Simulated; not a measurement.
Entries from a set of simulations; values are calculated unless marked as measured.

```
! title: Tc of LaGePt (I4_1md) from its phonons
! method: DFT PBEsol, scalar-relativistic, plane waves, PAW
! program: unnamed code
! settings of one run: cutoff 420 eV, 9×9×9 k-mesh, Methfessel-Paxton occupations, smearing width 0.2 eV, 16×16×16 scattering mesh, 3×3×3 q-mesh
! cost: 5 runs, 5.9 min in all on 1 × NVIDIA GB200 with 16 threads of Arm Neoverse V2, shared host (the runs of this entry)
! notes: The program’s warnings: phonon interpolation lacks quadrupole term. The resistivity is not converged: the component that moves most changes by 16 % between the two finest meshes at 300 K. No spin–orbit coupling, which matters for Pt. By the run’s own test λ is not converged in the fine mesh: it moves by 1 % between the two finest. The run’s transport test calls it not converged in the mesh; ρ(300 K) moves by 16 % in the component that moves most. μ* is a typed number, phonons are harmonic, and spin fluctuations are left out; at μ* = 0.13 McMillan’s formula turns 1 % in λ into about 2.0 % in Tc.
! meshes: q 3×3×3, k 9×9×9, scattering 16×16×16
! coupling constant λ: 0.902
! log mean phonon energy ħω_log: 8.18 meV
! Allen–Dynes Tc at μ* = 0.1: 5.91 K
! Allen–Dynes Tc at μ* = 0.13: 4.91 K
! anisotropic Eliashberg Tc at μ* = 0.1: 5.84 K
! anisotropic Eliashberg Tc at μ* = 0.13: 4.83 K
CELL_PARAMETERS angstrom
-2.12145 2.12145 7.47417
2.12145 -2.12145 7.47417
2.12145 2.12145 -7.47417
ATOMIC_POSITIONS crystal
La 0.49952 0.99952 0.50000
La 0.74952 0.74952 0.00000
Ge 0.91934 0.41934 0.50000
Ge 0.16934 0.16934 0.00000
Pt 0.08515 0.58515 0.50000
Pt 0.33515 0.33515 0.00000
```

```
! title: Tc of Lu (P6_3/mmc) from its phonons
! method: DFT PBE, scalar-relativistic, plane waves, PAW
! program: unnamed code
! settings of one run: cutoff 420 eV, 18×18×9 k-mesh, Methfessel-Paxton occupations, smearing width 0.2 eV, 36×36×20 scattering mesh, 6×6×3 q-mesh
! cost: 6 runs, 7.9 min in all on 1 × NVIDIA GB200 with 16 threads of Arm Neoverse V2, shared host (the runs of this entry)
! notes: The run’s transport test calls it not converged in the mesh; ρ(300 K) moves by 2 % in the component that moves most. μ* is a typed number, phonons are harmonic, and spin fluctuations are left out; at μ* = 0.13 McMillan’s formula turns 1 % in λ into about 4.6 % in Tc.
! meshes: q 6×6×3, k 18×18×9, scattering 36×36×20
! coupling constant λ: 0.523
! log mean phonon energy ħω_log: 8.72 meV
! Allen–Dynes Tc at μ* = 0.1: 1.49 K
! Allen–Dynes Tc at μ* = 0.13: 0.938 K
! anisotropic Eliashberg Tc at μ* = 0.1: 1.51 K
! anisotropic Eliashberg Tc at μ* = 0.13: 0.956 K
CELL_PARAMETERS angstrom
3.50476 0.00000 0.00000
-1.75238 3.03521 0.00000
0.00000 0.00000 5.46303
ATOMIC_POSITIONS crystal
Lu 0.33333 0.66667 0.25000
Lu 0.66667 0.33333 0.75000
```

```
! title: TePd (P6_3/mmc): Migdal–Eliashberg transition temperature
! method: DFT PBEsol, scalar-relativistic, plane waves, PAW
! program: unnamed code
! settings of one run: cutoff 420 eV, 15×15×10 k-mesh, Methfessel-Paxton occupations, smearing width 0.2 eV, 24×24×12 scattering mesh, 3×3×2 q-mesh
! cost: 5 runs, 2.9 min in all on 1 × NVIDIA GB200 with 16 threads of Arm Neoverse V2, shared host (the runs of this entry)
! notes: The program’s warnings: phonon interpolation lacks quadrupole term. By the run’s own test λ is not converged in the fine mesh: it moves by 8 % between the two finest. The run’s transport test calls it not converged in the mesh; ρ(300 K) moves by 7 % in the component that moves most. μ* is a typed number, phonons are harmonic, and spin fluctuations are left out; at μ* = 0.13 McMillan’s formula turns 1 % in λ into about 3.6 % in Tc.
! meshes: q 3×3×2, k 15×15×10, scattering 24×24×12
! coupling constant λ: 0.611
! log mean phonon energy ħω_log: 9.67 meV
! Allen–Dynes Tc at μ* = 0.1: 2.79 K
! Allen–Dynes Tc at μ* = 0.13: 1.98 K
! anisotropic Eliashberg Tc at μ* = 0.1: 2.68 K
! anisotropic Eliashberg Tc at μ* = 0.13: 1.86 K
CELL_PARAMETERS angstrom
4.15735 0.00000 0.00000
-2.07868 3.60037 0.00000
0.00000 0.00000 5.61219
ATOMIC_POSITIONS crystal
Te 0.33333 0.66667 0.25000
Te 0.66667 0.33333 0.75000
Pd 0.00000 0.00000 0.00000
Pd 0.00000 0.00000 0.50000
```

[Logs are printed without paths, hosts, clocks, repeated set-up lines and the standing remarks that a program may print on its own settings, such as how far it seeks lower states.]

[Hosts, paths, dates, database ids (printed as entryN), source tags and the programs' standing remarks are cut or masked in the printed files.]
